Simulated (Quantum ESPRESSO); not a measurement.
# Monolayer T-ZrS2, strain -3 %: surface electronic structure, part 3 of 3

How far below the vacuum do the levels of monolayer T-ZrS2, strain -3 % lie, and where along the normal do they sit?

Quantum ESPRESSO 7.5; DFT, PBEsol, plane waves, ultrasoft GBRV pseudopotentials, scalar-relativistic.

So far: Set-up; Relaxation; Self-consistent run; Planar potential and vacuum level.

## Step 5: Bands by layer

The bands are solved at chosen points on the fixed potential, and their plane-wave coefficients give each state's share by layer.

File bands.in:

```
&control
  calculation = 'bands'
  prefix = 'pes'
  outdir = './tmp'
  pseudo_dir = './pp'
  verbosity = 'high'
/
&system
  ibrav = 0
  nat = 3
  ntyp = 2
  ecutwfc = 40.0
  ecutrho = 200.0
  occupations = 'smearing'
  nbnd = 20
  smearing = 'fd'
  degauss = 0.00147
/
&electrons
  conv_thr = 1.8e-08
  mixing_beta = 0.3
  electron_maxstep = 120
  mixing_mode = 'local-TF'
  diago_full_acc = .true.
/
ATOMIC_SPECIES
S 32.0600 s_pbesol_v1.4.uspp.F.UPF
Zr 91.2240 zr_pbesol_v1.uspp.F.UPF
CELL_PARAMETERS angstrom
 3.521099110 0.000000000 0.000000000
 -1.760549550 3.049359850 0.000000000
 0.000000000 0.000000000 17.915640980
ATOMIC_POSITIONS crystal
S 0.333333330 0.666666670 0.583427200
Zr 0.000000000 0.000000000 0.500000000
S 0.666666670 0.333333330 0.416572800
K_POINTS crystal
48
 0.33333333 0.33333333 0.00000000 1
 0.31666667 0.31666667 0.00000000 1
 0.30000000 0.30000000 0.00000000 1
 0.28333333 0.28333333 0.00000000 1
 0.26666667 0.26666667 0.00000000 1
 0.25000000 0.25000000 0.00000000 1
 ! [... 40 more points ...]
 0.36666667 0.26666667 0.00000000 1
 0.35000000 0.30000000 0.00000000 1
```

Command:

```
> OMP_NUM_THREADS=1 mpirun -n 4 pw.x -nk 4 -in bands.in > bands.out
```

Log:

```text
[banner, memory and clock lines left out]
Program PWSCF v.7.5 starts

          URL

     Atomic positions and unit cell read from directory:
     ./tmp/pes.save/

     Message from routine setup:
     using ibrav=0 with symmetry is DISCOURAGED, use correct ibrav instead

     G-vector sticks info

     bravais-lattice index     =            0
     lattice parameter (alat)  =       6.6539  a.u.
     unit-cell volume          =    1298.1231 (a.u.)^3
     number of atoms/cell      =            3
     number of atomic types    =            2
     number of electrons       =        24.00
     number of Kohn-Sham states=           20
     kinetic-energy cutoff     =      40.0000  Ry
     charge density cutoff     =     200.0000  Ry
     Exchange-correlation= SLA  PW   PSX  PSC
                           (   1   4  10   8   0   0   0)

     celldm(1)=   6.653913  celldm(2)=   0.000000  celldm(3)=   0.000000
     celldm(4)=   0.000000  celldm(5)=   0.000000  celldm(6)=   0.000000

     crystal axes: (cart. coord. in units of alat)
               a(1) = (   1.000000   0.000000   0.000000 )
               a(2) = (  -0.500000   0.866025   0.000000 )
               a(3) = (   0.000000   0.000000   5.088082 )

     reciprocal axes: (cart. coord. in units 2 pi/alat)
               b(1) = (  1.000000  0.577351 -0.000000 )
               b(2) = (  0.000000  1.154701  0.000000 )
               b(3) = (  0.000000 -0.000000  0.196538 )

     PseudoPot. # 1 for S  read from file:
     ./pp/s_pbesol_v1.4.uspp.F.UPF
     Pseudo is Ultrasoft + core correction, Zval =  6.0
     Generated by new atomic code, or converted to UPF format
     Using radial grid of  907 points,  6 beta functions with:
                l(1) =   0
                l(2) =   0
                l(3) =   1
                l(4) =   1
                l(5) =   2
                l(6) =   2
     Q(r) pseudized with  8 coefficients,  rinner =    1.300   1.300   1.300
                                                       1.300   1.300

     PseudoPot. # 2 for Zr read from file:
     ./pp/zr_pbesol_v1.uspp.F.UPF
     Pseudo is Ultrasoft + core correction, Zval = 12.0
     Generated by new atomic code, or converted to UPF format
     Using radial grid of  887 points,  6 beta functions with:
[...]
l(4) =   1
                l(5) =   2
                l(6) =   2
     Q(r) pseudized with  6 coefficients,  rinner =    1.200   1.200   1.200
                                                       1.200   1.200

     atomic species   valence    mass     pseudopotential
     S                 6.00    32.06000     S ( 1.00)
     Zr               12.00    91.22400     Zr( 1.00)

     12 Sym. Ops., with inversion, found

                                    s                        frac. trans.

      isym =  1     identity

 cryst.   s( 1) = (     1          0          0      )
                  (     0          1          0      )
                  (     0          0          1      )

 cart.    s( 1) = (  1.0000000  0.0000000  0.0000000 )
                  (  0.0000000  1.0000000  0.0000000 )
                  (  0.0000000  0.0000000  1.0000000 )

      isym =  2     180 deg rotation - cart. axis [1,0,0]

 cryst.   s( 2) = (     1          0          0      )
                  (    -1         -1          0      )
                  (     0          0         -1      )

 cart.    s( 2) = (  1.0000000 -0.0000000  0.0000000 )
[...]
isym =  3     120 deg rotation - cryst. axis [0,0,1]

 cryst.   s( 3) = (     0          1          0      )
[...]
cart.    s( 3) = ( -0.5000000 -0.8660258  0.0000000 )
[...]
isym =  4     120 deg rotation - cryst. axis [0,0,-1]

 cryst.   s( 4) = (    -1         -1          0      )
[...]
cart.    s( 4) = ( -0.5000000  0.8660258  0.0000000 )
[...]
isym =  5     180 deg rotation - cryst. axis [0,1,0]

 cryst.   s( 5) = (    -1         -1          0      )
[...]
1        S      tau(   1) = (  0.3333333  0.6666667  0.5834272  )
         2        Zr     tau(   2) = (  0.0000000  0.0000000  0.5000000  )
         3        S      tau(   3) = (  0.6666667  0.3333333  0.4165728  )

     number of k points=    48  Fermi-Dirac smearing, width (Ry)=  0.0015
                       cart. coord. in units 2pi/alat
        k(    1) = (   0.3333333   0.5773505   0.0000000), wk =   0.0416667
        k(    2) = (   0.3166667   0.5484830   0.0000000), wk =   0.0416667
        k(    3) = (   0.3000000   0.5196155   0.0000000), wk =   0.0416667
        k(    4) = (   0.2833333   0.4907480   0.0000000), wk =   0.0416667
        k(    5) = (   0.2666667   0.4618804   0.0000000), wk =   0.0416667
        k(    6) = (   0.2500000   0.4330129   0.0000000), wk =   0.0416667
[...]
cryst. coord.
[...]
k(   46) = (   0.3833333   0.2333333   0.0000000), wk =   0.0416667
        k(   47) = (   0.3666667   0.2666667   0.0000000), wk =   0.0416667
        k(   48) = (   0.3500000   0.3000000   0.0000000), wk =   0.0416667

     Dense  grid:    61767 G-vectors     FFT dimensions: (  30,  30, 160)

     Smooth grid:    44495 G-vectors     FFT dimensions: (  27,  27, 144)

     Dynamical RAM for                 wfc:       1.69 MB

     Dynamical RAM for     wfc (w. buffer):       1.69 MB

     Dynamical RAM for           str. fact:       1.88 MB

     Dynamical RAM for           local pot:       0.00 MB

     Dynamical RAM for          nlocal pot:       4.57 MB

     Dynamical RAM for                qrad:       2.27 MB

     Dynamical RAM for          rho,v,vnew:       6.12 MB

     Dynamical RAM for           G-vectors:       3.87 MB

     Dynamical RAM for          h,s,v(r/c):       0.07 MB

     Dynamical RAM for          <psi|beta>:       0.02 MB

     Dynamical RAM for                 psi:       3.39 MB

     Dynamical RAM for                hpsi:       3.39 MB

     Dynamical RAM for                spsi:       3.39 MB

     Dynamical RAM for      wfcinit/wfcrot:       3.39 MB

     Dynamical RAM for           addusdens:      45.00 MB

     The potential is recalculated from file :
     ./tmp/pes.save/charge-density

     negative rho (up, down):  6.383E-02 0.000E+00
     Starting wfcs are   21 randomized atomic wfcs

     Band Structure Calculation
     Davidson diagonalization with overlap

     Computing kpt #:     1  of    12 on this pool

     Computing kpt #:     2  of    12 on this pool

     Computing kpt #:     3  of    12 on this pool

     Computing kpt #:     4  of    12 on this pool

     Computing kpt #:     5  of    12 on this pool

     Computing kpt #:     6  of    12 on this pool

[...]
Computing kpt #:    10  of    12 on this pool

     Computing kpt #:    11  of    12 on this pool

     Computing kpt #:    12  of    12 on this pool

     ethr =  7.50E-11,  avg # of iterations = 61.9

     End of band structure calculation

          k = 0.3333 0.5774 0.0000 (  5505 PWs)   bands (ev):

   -50.1062 -28.3601 -28.3601 -28.1998 -12.9421 -12.9421  -5.1354  -5.1354
    -4.9403  -3.6571  -3.6571  -3.3765   1.1238   1.5953   1.5953   4.0175
     4.0175   6.9088   7.5886   7.7448

          k = 0.3167 0.5485 0.0000 (  5523 PWs)   bands (ev):

   -50.1064 -28.3794 -28.3387 -28.2002 -12.9799 -12.9110  -5.2386  -5.1288
    -4.8166  -3.7205  -3.6356  -3.3369   1.0674   1.4834   1.7691   3.8093
     4.2400   6.9026   7.3950   7.5756

          k = 0.3000 0.5196 0.0000 (  5527 PWs)   bands (ev):

   -50.1069 -28.3945 -28.3169 -28.2014 -13.0152 -12.8969  -5.3602  -5.1135
    -4.6320  -3.8063  -3.6406  -3.2498   0.9712   1.3717   1.9871   3.6205
     4.4660   6.8800   7.1598   7.3511

          k = 0.2833 0.4907 0.0000 (  5541 PWs)   bands (ev):

[...]
4.6678   6.8253   6.9446   7.1407

          k = 0.2667 0.4619 0.0000 (  5545 PWs)   bands (ev):

[...]
4.8085   6.7154   6.7717   7.0045

          k = 0.2500 0.4330 0.0000 (  5565 PWs)   bands (ev):

[...]
4.8471   6.5727   6.6594   6.9350

[...]
k = 0.3833 0.4907 0.0000 (  5534 PWs)   bands (ev):

[...]
4.6238   6.4953   6.8104   7.6447

          k = 0.3667 0.5196 0.0000 (  5540 PWs)   bands (ev):

[...]
-4.5690  -3.7491  -3.7135  -3.2391   0.8222   1.7078   1.8036   3.6683
     4.4370   6.8766   6.8943   7.7470

          k = 0.3500 0.5485 0.0000 (  5534 PWs)   bands (ev):

   -50.1064 -28.3808 -28.3375 -28.2002 -12.9867 -12.9032  -5.2542  -5.1286
    -4.8011  -3.6985  -3.6626  -3.3327   1.0323   1.5841   1.7038   3.8204
     4.2310   6.9023   7.2892   7.8025

     XML data file, pseudopotentials, collected wavefunctions

                                        0.00s GPU  (     750 calls)
```

Run time: 20 s. Hardware: 4 MPI ranks of Intel Xeon Platinum 8375C at 2.90GHz (Ice Lake), shared host.

A(k,E), total over k along the path and E. Zero: valence-band maximum.

Ten even steps from '_' (0.0 eV⁻¹) to '@' (4.5 eV⁻¹), each cell a mean:
```
____--------==**##++==..__..----::::--______________________
______----::____________________..________::------::________
__----____::--::______________________==++++--==--==****::__
##==..________..--..____________::++**--______________..++%%
--==++++==--..____::--------==**++..____________________::--
______..--==++########**++++++::____________________..--____
______________________::==::..::----::____________::::______
______________________________________------------__________
______________________--**--________________________________
______________....::++==..==++==::__________________________
________::----::==**==::..::==++++##****++==----::__________
__..--::..__::--::..__..::..__..::______::--====++##==--::__
@@##==--==**++--..______________::::______________..--++##@@
__::++##++::..::--====**##**====--++**++**####**####**++::__
----..____--##----==--______::==----====------------::..----
##**++++**==--++==::__________..--------..__________..--**##
____..____________..----==----..______..----______..==--____
____________________________________________------::________
____________________________________________________________
____________________________________________________________
____________________________________________________________
____________________________________________________________
```
Columns: k along the path (Å⁻¹) from 0 to 2.81; rows upwards: E (eV) from -7.38 to 4.91.

A(k,E), top over k along the path and E. Zero: valence-band maximum.

Ten even steps from '0' (0.00 eV⁻¹) to '9' (1.37 eV⁻¹), each cell a mean:
```
002222345431013322200000000000
000000000000000010000000000000
010000100000000000011100001100
320000001000000013310000000023
112322100122222320000000000011
000012243332122100000000000100
000000000000100121100000021000
000000000000000000022222200000
000000000003730000000000000000
000000011255146420000000000000
000024324642124557665443300000
023310132101110120002344574320
973346531000000022000000014579
026752022224442224545666665520
331003622220001222343334432133
754554243100000122221000001357
000000000022322100002300013300
000000000000000000000023220000
000000000000000000000000000000
000000000000000000000000000000
000000000000000000000000000000
000000000000000000000000000000
```
Columns: k along the path (Å⁻¹) from 0 to 2.81; rows upwards: E (eV) from -7.38 to 4.91.

A(k,E), middle over k along the path and E. Zero: valence-band maximum.

Values in eV⁻¹, 12 rows by 16 columns, each cell a mean:
```
0.04 0.40 0.63 0.43 0.64 0.38 0.08 0.24 0.38 0.34 0.09 0.23 0.57 0.37 0.09 0.04
0.85 0.59 0.41 0.53 0.26 0.02 0.02 0.02 0.04 0.52 0.98 0.97 0.86 0.87 1.10 1.00
0.70 0.75 0.78 0.60 0.67 0.51 0.30 0.44 0.81 0.42 0.05 0.02 0.02 0.02 0.16 0.50
0.02 0.02 0.06 0.23 0.35 0.70 1.10 0.86 0.44 0.35 0.27 0.06 0.03 0.25 0.20 0.02
0.01 0.01 0.01 0.01 0.01 0.04 0.12 0.08 0.02 0.02 0.10 0.26 0.25 0.07 0.01 0.01
0.01 0.01 0.10 0.12 0.21 0.31 0.11 0.23 0.31 0.27 0.23 0.13 0.09 0.04 0.01 0.01
0.39 0.24 0.18 0.32 0.19 0.05 0.10 0.06 0.11 0.06 0.06 0.18 0.22 0.28 0.25 0.43
0.21 0.42 0.46 0.31 0.35 0.64 0.68 0.63 0.50 0.47 0.50 0.46 0.48 0.46 0.42 0.21
0.35 0.30 0.38 0.54 0.61 0.38 0.30 0.33 0.47 0.54 0.42 0.15 0.03 0.07 0.22 0.35
0.01 0.01 0.01 0.01 0.01 0.04 0.12 0.07 0.02 0.01 0.02 0.21 0.20 0.19 0.10 0.01
0.00 0.00 0.00 0.00 0.00 0.00 0.00 0.00 0.00 0.00 0.00 0.00 0.01 0.00 0.00 0.00
0.00 0.00 0.00 0.00 0.00 0.00 0.00 0.00 0.00 0.00 0.00 0.00 0.00 0.00 0.00 0.00
```
Columns: k along the path (Å⁻¹) from 0 to 2.81; rows upwards: E (eV) from -7.38 to 4.91.

Peaks of A(k,E) at the labelled points: for each region the eleven nearest the zero at most, each over 6 % of that point's highest, and the highest may be left out; weight and spread sum the levels within three half widths or 0.3 eV, so near peaks share levels. Peaks of the spectral function, the first 40 of 62 rows:

| point | weight on | E (eV) | A (1/eV) | weight near the peak | rms spread of levels (eV) |
| --- | --- | --- | --- | --- | --- |
| K | total | -3.66 | 12.95 | 3 | 0.092 |
| K | total | -3.48 | 7.07 | 3 | 0.092 |
| K | total | -2.18 | 12.62 | 3 | 0.132 |
| K | total | -1.9 | 6.604 | 3 | 0.132 |
| K | total | 2.6 | 6.381 | 1 | 0 |
| K | total | 3.06 | 12.73 | 2 | 0 |
| K | top | -3.66 | 3.649 | 0.888 | 0.094 |
| K | top | -3.48 | 2.275 | 0.888 | 0.094 |
| K | top | -2.18 | 3.422 | 0.929 | 0.138 |
| K | top | -1.9 | 2.528 | 0.929 | 0.138 |
| K | top | 2.6 | 0.533 | 0.082 | 0 |
| K | top | 3.06 | 1.968 | 0.31 | 0 |
| K | middle | -3.66 | 2.104 | 0.439 | 0.085 |
| K | middle | -3.48 | 0.835 | 0.439 | 0.085 |
| K | middle | -2.18 | 3.434 | 0.6 | 0.076 |
| K | middle | -1.92 | 0.407 | 0.6 | 0.076 |
| K | middle | 2.6 | 3.35 | 0.526 | 0 |
| K | middle | 3.06 | 6.345 | 0.997 | 0 |
| Γ | total | -4.3 | 6.384 | 1 | 0 |
| Γ | total | -2.68 | 12.7 | 2 | 0 |
| Γ | total | -1.28 | 6.301 | 1 | 0 |
| Γ | total | 0 | 12.59 | 2 | 0 |
| Γ | total | 1.58 | 12.79 | 2 | 0 |
| Γ | total | 2.2 | 6.383 | 1 | 0 |
| Γ | top | -4.3 | 1.479 | 0.232 | 0 |
| Γ | top | -2.68 | 2.327 | 0.366 | 0 |
| Γ | top | -1.28 | 1.746 | 0.277 | 0 |
| Γ | top | 0 | 4.411 | 0.702 | 0 |
| Γ | top | 1.58 | 0.957 | 0.148 | 0 |
| Γ | top | 2.2 | 1.447 | 0.228 | 0 |
| Γ | middle | -4.3 | 2.636 | 0.413 | 0 |
| Γ | middle | -2.68 | 4.538 | 0.715 | 0 |
| Γ | middle | -1.28 | 1.117 | 0.177 | 0 |
| Γ | middle | 0 | 0.704 | 0.11 | 0 |
| Γ | middle | 1.58 | 7.32 | 1.148 | 0 |
| Γ | middle | 2.2 | 1.597 | 0.246 | 0 |
| M | total | -4.78 | 6.372 | 1 | 0 |
| M | total | -3.16 | 6.482 | 1 | 0 |
| M | total | -2.76 | 7.032 | 2 | 0.076 |
| M | total | -2.62 | 7.059 | 2 | 0.076 |

States with weight above 0.08 nearest the zero at K of the zone, within the window kept, -4.8 to 4.9 eV (levels that the program groups as degenerate share a row):

| E (eV) | weight, total | weight, top | weight, middle |
| --- | --- | --- | --- |
| -3.67 | 2.00 | 0.56 | 0.33 |
| -3.48 | 1.00 | 0.33 | 0.11 |
| -2.19 | 2.00 | 0.54 | 0.55 |
| -1.91 | 1.00 | 0.39 | 0.05 |
| 2.59 | 1.00 | 0.08 | 0.53 |
| 3.06 | 2.00 | 0.31 | 1.00 |

States with weight above 0.08 nearest the zero at Γ of the zone, within the window kept, -4.8 to 4.9 eV (levels that the program groups as degenerate share a row):

| E (eV) | weight, total | weight, top | weight, middle |
| --- | --- | --- | --- |
| -4.30 | 1.00 | 0.23 | 0.41 |
| -2.69 | 2.00 | 0.37 | 0.71 |
| -1.29 | 1.00 | 0.28 | 0.18 |
| 0.00 | 2.00 | 0.70 | 0.11 |
| 1.57 | 2.00 | 0.15 | 1.15 |
| 2.20 | 1.00 | 0.23 | 0.25 |

States with weight above 0.08 nearest the zero at M of the zone, within the window kept, -4.8 to 4.9 eV (levels that the program groups as degenerate share a row):

| E (eV) | weight, total | weight, top | weight, middle |
| --- | --- | --- | --- |
| -4.79 | 1.00 | 0.27 | 0.21 |
| -3.16 | 1.00 | 0.35 | 0.11 |
| -2.77 | 1.00 | 0.27 | 0.28 |
| -2.62 | 1.00 | 0.26 | 0.16 |
| -1.48 | 1.00 | 0.30 | 0.20 |
| -0.95 | 1.00 | 0.35 | 0.08 |
| 0.64 | 1.00 | 0.21 | 0.30 |
| 3.69 | 1.00 | 0.02 | 0.81 |
| 4.16 | 1.00 | 0.06 | 0.62 |

## Step 6: Results

```json
{
 "ionisation potential": "6.13 eV",
 "electron affinity (Kohn–Sham)": "5.49 eV"
}
```

In words: The valence top of monolayer T-ZrS2, strain -3 % lies 6.13 eV below the vacuum and the lowest empty level 5.49 eV. The gap on the path is indirect, from Γ to M. The strain counts from the parent's lattice, not from this functional's own. The affinity uses the Kohn–Sham gap, which is too small, so the true affinity is lower and the true ionisation potential usually higher.

[Logs are printed without paths, hosts, clocks, repeated set-up lines and the standing remarks that a program may print on its own settings, such as how far it seeks lower states.]

[Hosts, paths, dates, database ids (printed as entryN), source tags and the programs' standing remarks are cut or masked in the printed files.]

[Maps of the electrostatic potential energy from the unnamed code leave out the sawtooth potential of an applied field or a dipole correction, so their vacuum need not be flat; work functions include it.]
